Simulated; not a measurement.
# Levels of theory for the phonons of MnSi (P2_13)

Wanted: the same phonon run on MnSi (P2_13) at several levels of theory.

Calculated with an electronic-structure code; DFT PBEsol, scalar-relativistic, plane waves, PAW, in the first sound run; inputs show where later runs differ.

**What experiment says.**

For MnSi, cubic B20 (cleaved single crystal, RRR about 100, 17 K), “A Raman study of the temperature and magnetic field dependence of electronic and lattice properties in MnSi” (2014, arxiv:1401.2003) gives, by Raman scattering, 532.3 nm: Raman mode (E (lower)) 196.9 ± 0.2 cm⁻¹ [measured in the helimagnetic phase below TC]; Raman mode (E (upper)) 323.4 ± 0.2 cm⁻¹ [measured in the helimagnetic phase below TC].

Report form: the programs' logs are mostly left out.

The database entry behind the starting cell differs from later determinations by our own check (0.1 to 0.3 % short, probably kX units), so it need not match the best structure at ambient conditions.

### 1. The starting structure

Symmetry: P2_13, No. 198, cubic system. Conventional cell: a = 4.548 Å, b = 4.548 Å, c = 4.548 Å, α = 90.00°, β = 90.00°, γ = 90.00°. Nearest to Mn lie 7 Si at 2.30 to 2.53 Å. Nearest to Si lie 7 Mn at 2.30 to 2.53 Å. Farther neighbours are not listed.

### 2. Coarse relaxation

The start is far from rest, so a relaxation with loose tolerances brings it close first.

The input, input.yaml:

```yaml
crystal:
  lattice:
    - [4.548, 0.0, 0.0]
    - [0.0, 4.548, 0.0]
    - [0.0, 0.0, 4.548]
  atoms:
    - { symbol: Mn, position: [0.138, 0.138, 0.138], spin: 1.11 }
    - { symbol: Mn, position: [0.362, 0.862, 0.638], spin: 1.11 }
    - { symbol: Mn, position: [0.638, 0.362, 0.862], spin: 1.11 }
    - { symbol: Mn, position: [0.862, 0.638, 0.362], spin: 1.11 }
    - { symbol: Si, position: [0.846, 0.846, 0.846] }
    - { symbol: Si, position: [0.654, 0.154, 0.346] }
    - { symbol: Si, position: [0.346, 0.654, 0.154] }
    - { symbol: Si, position: [0.154, 0.346, 0.654] }
kpoints:
  mp_grid: { grid: [4, 4, 4] }
hamiltonian:
  xc: pbesol
scf:
  occupations: { method: gaussian, width: 0.1 }
output:
  forces: true
  stress: true
  eigenvalues: true
  populations: true
magnetization:
  spin_polarized: true
relax:
  adjacent_minimum: "off"
  f_tol: 0.05
  max_steps: 80
  cell: { stress_tol: 0.5 }
```

Run with:

```bash
$ dft run input.yaml --threads 16 --pin off --max-ram 61440MiB --backend cuda --events-out ev --progress --plain --runs-dir out
```

Wall time 3.3 s (1 × NVIDIA GB200 with 16 threads of Arm Neoverse V2, shared host); peak memory 1.1 GiB.

Relaxation path:

| step | energy less that of the first step (eV) | largest force component (eV/Å) | pressure (GPa) | volume (Å³) |
| --- | --- | --- | --- | --- |
| 1 | 0.0000 | 0.1603 | -10.64 | 94.07 |
| 2 | -0.1479 | 0.0855 | -3.56 | 90.85 |
| 3 | -0.1655 | 0.0032 | 0.32 | 89.36 |
| 4 | -0.1644 | 0.0032 | 0.31 | 89.36 |

The log counts 1 steps on a newly chosen plane-wave basis, not all of them marked here; energy and pressure can jump at such steps.

The run keeps the 12 symmetry operations that it works with, so distortions that break them were not tested.

```
conventional cell, symmetrised  before  after  change
                         a (Å)   4.548  4.471  -1.7 %
                         b (Å)   4.548  4.471  -1.7 %
                         c (Å)   4.548  4.471  -1.7 %
              volume (Å³/atom)   11.76  11.17  -5.0 %
```

This step gave:

```yaml
magnetization: 3.875 μB
absolute_magnetization: 4.372 μB
site_moments: 0.9582, 0.9582, 0.9582, 0.9582, -0.03115, -0.03115, -0.03115, -0.03115 μB
pressure: 0.3056 GPa
volume_per_atom: 11.17 Å³
gap_on_the_k_mesh: 0 eV
```

In this step the volume went from 11.76 to 11.17 Å³/atom.

### 3. Relaxation

The cell and atoms are relaxed, since residual forces and stress would shift the frequencies.

The input, input.yaml:

```yaml
crystal:
  lattice:
    - [4.4706854119, 0.0, 0.0]
    - [0.0, 4.4706854119, 0.0]
    - [0.0, 0.0, 4.4706854119]
  atoms:
    - { symbol: Mn, position: [0.1371017508, 0.1371017508, 0.1371017508], spin: 1.05 }
    - { symbol: Mn, position: [0.3628982492, 0.8628982492, 0.6371017508], spin: 1.05 }
    - { symbol: Mn, position: [0.6371017508, 0.3628982492, 0.8628982492], spin: 1.05 }
    - { symbol: Mn, position: [0.8628982492, 0.6371017508, 0.3628982492], spin: 1.05 }
    - { symbol: Si, position: [0.8454960211, 0.8454960211, 0.8454960211] }
    - { symbol: Si, position: [0.6545039789, 0.1545039789, 0.3454960211] }
    - { symbol: Si, position: [0.3454960211, 0.6545039789, 0.1545039789] }
    - { symbol: Si, position: [0.1545039789, 0.3454960211, 0.6545039789] }
kpoints:
  mp_grid: { grid: [8, 8, 8] }
hamiltonian:
  xc: pbesol
scf:
  occupations: { method: gaussian, width: 0.1 }
output:
  forces: true
  stress: true
  eigenvalues: true
  populations: true
magnetization:
  spin_polarized: true
relax:
  adjacent_minimum: "off"
  f_tol: 0.005
  max_steps: 80
  cell: { stress_tol: 0.05 }
```

It took 4 s on 1 × NVIDIA GB200 with 16 threads; peak memory 1.1 GiB.

Little changed from the start: no atom moved by 0.005 Å and no cell edge by 0.1 %.

Numbers from this step:

| Item | Value |
| --- | --- |
| magnetization | 3.675 μB |
| absolute magnetization | 4.167 μB |
| site moments | 0.9127, 0.9127, 0.9127, 0.9127, -0.03088, -0.03088, -0.03088, -0.03088 μB |
| pressure | -1.38e-4 GPa |

In this step the volume went from 11.17 to 11.17 Å³/atom.

### 4. Relaxing to small forces for the phonons

Phonons need a cell at rest on their own settings, so the relaxation is repeated with tight tolerances on forces and stress on the k mesh and occupations of the first response run.

The input, input.yaml:

```yaml
crystal:
  lattice:
    - [4.4707804587, 0.0, 0.0]
    - [0.0, 4.4707804587, 0.0]
    - [0.0, 0.0, 4.4707804587]
  atoms:
    - { symbol: Mn, position: [0.1370475765, 0.1370475765, 0.1370475765], spin: 1.0 }
    - { symbol: Mn, position: [0.3629524235, 0.8629524235, 0.6370475765], spin: 1.0 }
    - { symbol: Mn, position: [0.6370475765, 0.3629524235, 0.8629524235], spin: 1.0 }
    - { symbol: Mn, position: [0.8629524235, 0.6370475765, 0.3629524235], spin: 1.0 }
    - { symbol: Si, position: [0.8453678831, 0.8453678831, 0.8453678831] }
    - { symbol: Si, position: [0.6546321169, 0.1546321169, 0.3453678831] }
    - { symbol: Si, position: [0.3453678831, 0.6546321169, 0.1546321169] }
    - { symbol: Si, position: [0.1546321169, 0.3453678831, 0.6546321169] }
kpoints:
  mp_grid: { grid: [8, 8, 8] }
hamiltonian:
  xc: pbesol
scf:
  occupations: { method: gaussian, width: 0.15 }
output:
  forces: true
  stress: true
  eigenvalues: true
  populations: true
magnetization:
  spin_polarized: true
relax:
  adjacent_minimum: "off"
  f_tol: 0.001
  max_steps: 60
  cell: { stress_tol: 0.01 }
```

Run time: 4.2 s. Hardware: 1 × NVIDIA GB200 with 16 threads; peak memory 1.1 GiB.

Little changed from the start: no atom moved by 0.005 Å and no cell edge by 0.1 %.

This step gave:

```
magnetization          : 3.590 μB
absolute magnetization : 4.073 μB
site moments           : 0.8923, 0.8923, 0.8923, 0.8923, -0.03035, -0.03035, -0.03035, -0.03035 μB
pressure               : 4.42e-5 GPa
```

The largest force component left is 0.015 meV/Å and the pressure is 0.000 GPa, within the tolerances set. The cell now holds 11.17 Å³/atom.

### 5. Phonons at this level, level PBEsol, PAW

Phonons at the base level, against which the other rungs are read.

The input, input.yaml:

```yaml
crystal:
  lattice:
    - [4.47020341, 0.0, 0.0]
    - [0.0, 4.47020341, 0.0]
    - [0.0, 0.0, 4.47020341]
  atoms:
    - { symbol: Mn, position: [0.1370917753, 0.1370917753, 0.1370917753], spin: 0.98 }
    - { symbol: Mn, position: [0.3629082247, 0.8629082247, 0.6370917753], spin: 0.98 }
    - { symbol: Mn, position: [0.6370917753, 0.3629082247, 0.8629082247], spin: 0.98 }
    - { symbol: Mn, position: [0.8629082247, 0.6370917753, 0.3629082247], spin: 0.98 }
    - { symbol: Si, position: [0.8453578294, 0.8453578294, 0.8453578294] }
    - { symbol: Si, position: [0.6546421706, 0.1546421706, 0.3453578294] }
    - { symbol: Si, position: [0.3453578294, 0.6546421706, 0.1546421706] }
    - { symbol: Si, position: [0.1546421706, 0.3453578294, 0.6546421706] }
kpoints:
  mp_grid: { grid: [8, 8, 8] }
hamiltonian:
  xc: pbesol
scf:
  occupations: { method: gaussian, width: 0.15 }
output:
  eigenvalues: true
  populations: true
magnetization:
  spin_polarized: true
phonons:
  method: dfpt
```

Run time: 9 s. Hardware: 1 × NVIDIA GB200 with 16 threads; peak memory 3.7 GiB; 42 s of CPU time.

Numbers from this step:

```
sum-rule residual before enforcement                    : 7.87e-6 eV/Å²
point group                                             : 23
highest optical mode at the zone centre (no LO-TO term) : 480.5 cm⁻¹
lowest optical zone-centre mode                         : 214.6 cm⁻¹
```

Patterns of degenerate modes are one choice out of their space. Modes at Γ, with each element's share of the kinetic energy:

| mode | frequency (cm⁻¹) | symmetry | Mn % | Si % |
| --- | --- | --- | --- | --- |
| 1 | 0.0 | acoustic | 66 | 34 |
| 2 | 0.0 | acoustic | 66 | 34 |
| 3 | 0.0 | acoustic | 66 | 34 |
| 4 | 214.6 | E | 50 | 50 |
| 5 | 214.6 | E | 50 | 50 |
| 6 | 219.4 | T | 66 | 34 |
| 7 | 219.4 | T | 66 | 34 |
| 8 | 219.4 | T | 66 | 34 |
| 9 | 258.5 | T | 76 | 24 |
| 10 | 258.5 | T | 76 | 24 |
| 11 | 258.5 | T | 76 | 24 |
| 12 | 293.0 | A | 97 | 3 |
| 13 | 342.7 | T | 42 | 58 |
| 14 | 342.7 | T | 42 | 58 |
| 15 | 342.7 | T | 42 | 58 |
| 16 | 347.1 | E | 50 | 50 |
| 17 | 347.1 | E | 50 | 50 |
| 18 | 355.7 | T | 26 | 74 |
| 19 | 355.7 | T | 26 | 74 |
| 20 | 355.7 | T | 26 | 74 |
| 21 | 421.0 | A | 3 | 97 |
| 22 | 480.5 | T | 23 | 77 |
| 23 | 480.5 | T | 23 | 77 |
| 24 | 480.5 | T | 23 | 77 |

Displacements in mode 5 (214.6 cm⁻¹), the largest set to 1:
```
Mn1  0.75 -0.37 -0.37
Mn2 -0.75  0.37 -0.37
Mn3  0.75  0.37  0.37
Mn4 -0.75 -0.37  0.37
Si5 -1.00  0.75  0.25
Si6  1.00 -0.75  0.25
Si7 -1.00 -0.75 -0.25
Si8  1.00  0.75 -0.25
```

Displacements in mode 11 (258.5 cm⁻¹), the largest set to 1:
```
Mn1 -0.01 -0.72  0.57
Mn2  1.00 -0.09 -0.48
Mn3  0.07 -0.05  1.00
Mn4 -0.94  0.59 -0.90
Si5  0.75  0.01 -0.79
Si6  0.12  0.69  0.60
Si7 -0.87 -0.42 -0.33
Si8 -0.24  0.26  0.15
```

Acoustic zeros apart, the lowest mode solved is real, 215 cm⁻¹.

### 6. Relaxation at the next level, level LDA, PAW

LDA is the simplest rung. It overbinds, so a smaller cell is to be expected. The cell is relaxed at this level first, starting from the base cell; the level goes from PBEsol, PAW to LDA, PAW.

This step: DFT LDA, scalar-relativistic, plane waves, PAW.

input.yaml: that of step 5 with these lines changed.

```diff
@@ -17,3 +17,3 @@
 hamiltonian:
-  xc: pbesol
+  xc: lda
 scf:
@@ -21,2 +21,4 @@
 output:
+  forces: true
+  stress: true
   eigenvalues: true
@@ -25,3 +27,6 @@
   spin_polarized: true
-phonons:
-  method: dfpt
+relax:
+  adjacent_minimum: "off"
+  f_tol: 0.001
+  max_steps: 60
+  cell: { stress_tol: 0.01 }
```

The job ended after 6.8 s (1 × NVIDIA GB200 with 16 threads; peak memory 1 GiB).

The steps of the relaxation:

```
step  energy less that of the first step (eV)  largest force component (eV/Å)  pressure (GPa)  volume (Å³)
   1                                   0.0000                          0.0480           -6.28        89.33
   2                                  -0.0429                          0.0218           -2.56        87.80
   3                                  -0.0512                          0.0004            0.10        86.78
   4                                  -0.0512                          0.0000            0.00        86.82
  5*                                  -0.0501                          0.0001           -0.02        86.82
   6                                  -0.0501                          0.0000            0.00        86.81
  7*                                  -0.0501                          0.0000            0.00        86.81
```

Relaxation steps marked * repeat the geometry before them on a plane-wave basis chosen anew for their cell, so energy and pressure can jump there.

The run keeps the 12 symmetry operations that it works with, so distortions that break them were not tested.

```
conventional cell, symmetrised  before  after  change
                         a (Å)   4.470  4.428  -0.9 %
                         b (Å)   4.470  4.428  -0.9 %
                         c (Å)   4.470  4.428  -0.9 %
              volume (Å³/atom)   11.17  10.85  -2.8 %
```

Numbers from this step:

```yaml
magnetization: 2.539 μB
absolute_magnetization: 2.812 μB
site_moments: 0.6200, 0.6200, 0.6200, 0.6200, -0.01698, -0.01698, -0.01698, -0.01698 μB
pressure: -1.89e-4 GPa
volume_per_atom: 10.85 Å³
```

The volume is 10.85 Å³/atom, -2.8 % against the base level.

The cell shrank by 2.8 % in volume.

### 7. Phonons at this level, level LDA, PAW

Phonons at this level's own cell.

The input, input.yaml:

```yaml
crystal:
  lattice:
    - [4.4277787384, 0.0, 0.0]
    - [0.0, 4.4277787384, 0.0]
    - [0.0, 0.0, 4.4277787384]
  atoms:
    - { symbol: Mn, position: [0.1373440284, 0.1373440284, 0.1373440284], spin: 0.68 }
    - { symbol: Mn, position: [0.3626559716, 0.8626559716, 0.6373440284], spin: 0.68 }
    - { symbol: Mn, position: [0.6373440284, 0.3626559716, 0.8626559716], spin: 0.68 }
    - { symbol: Mn, position: [0.8626559716, 0.6373440284, 0.3626559716], spin: 0.68 }
    - { symbol: Si, position: [0.845389588, 0.845389588, 0.845389588] }
    - { symbol: Si, position: [0.654610412, 0.154610412, 0.345389588] }
    - { symbol: Si, position: [0.345389588, 0.654610412, 0.154610412] }
    - { symbol: Si, position: [0.154610412, 0.345389588, 0.654610412] }
kpoints:
  mp_grid: { grid: [8, 8, 8] }
hamiltonian:
  xc: lda
scf:
  occupations: { method: gaussian, width: 0.15 }
output:
  eigenvalues: true
  populations: true
magnetization:
  spin_polarized: true
phonons:
  method: dfpt
```

The job ended after 8.7 s (1 × NVIDIA GB200 with 16 threads; peak memory 3.5 GiB).

Patterns of degenerate modes are one choice out of their space. The modes at Γ (shares of kinetic energy by element, %):

| mode | frequency (cm⁻¹) | symmetry | Mn % | Si % |
| --- | --- | --- | --- | --- |
| 1 | 0.0 | acoustic | 66 | 34 |
| 2 | 0.0 | acoustic | 66 | 34 |
| 3 | 0.0 | acoustic | 66 | 34 |
| 4 | 212.0 | E | 49 | 51 |
| 5 | 212.0 | E | 49 | 51 |
| 6 | 219.8 | T | 64 | 36 |
| 7 | 219.8 | T | 64 | 36 |
| 8 | 219.8 | T | 64 | 36 |
| 9 | 270.1 | T | 72 | 28 |
| 10 | 270.1 | T | 72 | 28 |
| 11 | 270.1 | T | 72 | 28 |
| 12 | 296.6 | A | 97 | 3 |
| 13 | 352.1 | T | 45 | 55 |
| 14 | 352.1 | T | 45 | 55 |
| 15 | 352.1 | T | 45 | 55 |
| 16 | 355.1 | E | 51 | 49 |
| 17 | 355.1 | E | 51 | 49 |
| 18 | 366.3 | T | 29 | 71 |
| 19 | 366.3 | T | 29 | 71 |
| 20 | 366.3 | T | 29 | 71 |
| 21 | 428.4 | A | 3 | 97 |
| 22 | 489.1 | T | 24 | 76 |
| 23 | 489.1 | T | 24 | 76 |
| 24 | 489.1 | T | 24 | 76 |

The highest optical mode at the zone centre (no LO-TO term) is 489.1 cm⁻¹, +8.6 cm⁻¹ against the base run, at a volume -2.8 % from the base. Acoustic zeros apart, the lowest mode solved is real, 212 cm⁻¹.

### 8. Relaxation at the next level, level PBE, PAW

PBE is the common GGA; it tends to give cells a little large. The cell is relaxed at this level first, starting from the base cell; the level goes from PBEsol, PAW to PBE, PAW.

This step: DFT PBE, scalar-relativistic, plane waves, PAW.

The input, input.yaml:

```yaml
crystal:
  lattice:
    - [4.47020341, 0.0, 0.0]
    - [0.0, 4.47020341, 0.0]
    - [0.0, 0.0, 4.47020341]
  atoms:
    - { symbol: Mn, position: [0.1370917753, 0.1370917753, 0.1370917753], spin: 0.98 }
    - { symbol: Mn, position: [0.3629082247, 0.8629082247, 0.6370917753], spin: 0.98 }
    - { symbol: Mn, position: [0.6370917753, 0.3629082247, 0.8629082247], spin: 0.98 }
    - { symbol: Mn, position: [0.8629082247, 0.6370917753, 0.3629082247], spin: 0.98 }
    - { symbol: Si, position: [0.8453578294, 0.8453578294, 0.8453578294] }
    - { symbol: Si, position: [0.6546421706, 0.1546421706, 0.3453578294] }
    - { symbol: Si, position: [0.3453578294, 0.6546421706, 0.1546421706] }
    - { symbol: Si, position: [0.1546421706, 0.3453578294, 0.6546421706] }
kpoints:
  mp_grid: { grid: [8, 8, 8] }
hamiltonian:
  xc: pbe
scf:
  occupations: { method: gaussian, width: 0.15 }
output:
  forces: true
  stress: true
  eigenvalues: true
  populations: true
magnetization:
  spin_polarized: true
relax:
  adjacent_minimum: "off"
  f_tol: 0.001
  max_steps: 60
  cell: { stress_tol: 0.01 }
```

It took 6.9 s on 1 × NVIDIA GB200 with 16 threads; peak memory 1.1 GiB.

The steps of the relaxation:

| step | energy less that of the first step (eV) | largest force component (eV/Å) | pressure (GPa) | volume (Å³) |
| --- | --- | --- | --- | --- |
| 1 | 0.0000 | 0.0200 | 6.98 | 89.33 |
| 2 | -0.0508 | 0.0112 | 2.57 | 91.07 |
| 3 | -0.0591 | 0.0009 | 0.12 | 92.12 |
| 4 | -0.0591 | 0.0003 | 0.00 | 92.17 |
| 5* | -0.0600 | 0.0003 | 0.02 | 92.17 |
| 6 | -0.0600 | 0.0001 | 0.00 | 92.18 |
| 7* | -0.0600 | 0.0001 | 0.00 | 92.18 |

Relaxation steps marked * repeat the geometry before them on a plane-wave basis chosen anew for their cell, so energy and pressure can jump there.

Forces are held to the 12 operations that the run works with; a distortion that breaks them can't arise in this run.

```csv
"conventional cell, symmetrised",before,after,change
a (Å),4.470,4.517,+1.1 %
b (Å),4.470,4.517,+1.1 %
c (Å),4.470,4.517,+1.1 %
volume (Å³/atom),11.17,11.52,+3.2 %
```

The volume is 11.52 Å³/atom, +3.2 % against the base level.

### 9. Phonons at this level, level PBE, PAW

The input, input.yaml:

```yaml
crystal:
  lattice:
    - [4.5172470509, 0.0, 0.0]
    - [0.0, 4.5172470509, 0.0]
    - [0.0, 0.0, 4.5172470509]
  atoms:
    - { symbol: Mn, position: [0.1364443561, 0.1364443561, 0.1364443561], spin: 1.07 }
    - { symbol: Mn, position: [0.3635556439, 0.8635556439, 0.6364443561], spin: 1.07 }
    - { symbol: Mn, position: [0.6364443561, 0.3635556439, 0.8635556439], spin: 1.07 }
    - { symbol: Mn, position: [0.8635556439, 0.6364443561, 0.3635556439], spin: 1.07 }
    - { symbol: Si, position: [0.8451822461, 0.8451822461, 0.8451822461] }
    - { symbol: Si, position: [0.6548177539, 0.1548177539, 0.3451822461] }
    - { symbol: Si, position: [0.3451822461, 0.6548177539, 0.1548177539] }
    - { symbol: Si, position: [0.1548177539, 0.3451822461, 0.6548177539] }
kpoints:
  mp_grid: { grid: [8, 8, 8] }
hamiltonian:
  xc: pbe
scf:
  occupations: { method: gaussian, width: 0.15 }
output:
  eigenvalues: true
  populations: true
magnetization:
  spin_polarized: true
phonons:
  method: dfpt
```

It took 10 s on 1 × NVIDIA GB200 with 16 threads; peak memory 3.7 GiB; 45 s of CPU time.

Patterns of degenerate modes are one choice out of their space. The modes at Γ (shares of kinetic energy by element, %):

```
mode  frequency (cm⁻¹)  symmetry  Mn %  Si %
   1               0.0  acoustic    66    34
   2               0.0  acoustic    66    34
   3               0.0  acoustic    66    34
   4             209.2         E    49    51
   5             209.2         E    49    51
   6             212.0         T    67    33
   7             212.0         T    67    33
   8             212.0         T    67    33
   9             248.1         T    76    24
  10             248.1         T    76    24
  11             248.1         T    76    24
  12             280.7         A    97     3
  13             327.3         T    41    59
  14             327.3         T    41    59
  15             327.3         T    41    59
  16             333.4         E    51    49
  17             333.4         E    51    49
  18             338.8         T    26    74
  19             338.8         T    26    74
  20             338.8         T    26    74
  21             407.4         A     3    97
  22             462.7         T    23    77
  23             462.7         T    23    77
  24             462.7         T    23    77
```

Displacements in mode 4 (209.2 cm⁻¹), the largest set to 1:
```
Mn1  0.73 -0.37 -0.37
Mn2 -0.73  0.37 -0.37
Mn3  0.73  0.37  0.37
Mn4 -0.73 -0.37  0.37
Si5 -1.00  0.76  0.24
Si6  1.00 -0.76  0.24
Si7 -1.00 -0.76 -0.24
Si8  1.00  0.76 -0.24
```

Displacements in mode 23 (462.7 cm⁻¹), the largest set to 1:
```
Mn1  0.00  0.12 -0.34
Mn2 -0.04  0.30  0.17
Mn3 -0.40  0.03  0.09
Mn4 -0.36  0.21 -0.26
Si5  0.15  0.29  0.31
Si6 -0.20 -0.12  0.02
Si7  0.63 -0.53 -0.67
Si8  0.97 -0.94  1.00
```

The highest optical mode at the zone centre (no LO-TO term) is 462.7 cm⁻¹, -17.8 cm⁻¹ against the base run, at a volume +3.2 % from the base. Acoustic zeros apart, the lowest mode solved is real, 209 cm⁻¹.

[end of part 1 of 2]

[Logs are printed without paths, hosts, clocks, repeated set-up lines and the standing remarks that a program may print on its own settings, such as how far it seeks lower states.]

[Hosts, paths, dates, database ids (printed as entryN), source tags and the programs' standing remarks are cut or masked in the printed files.]
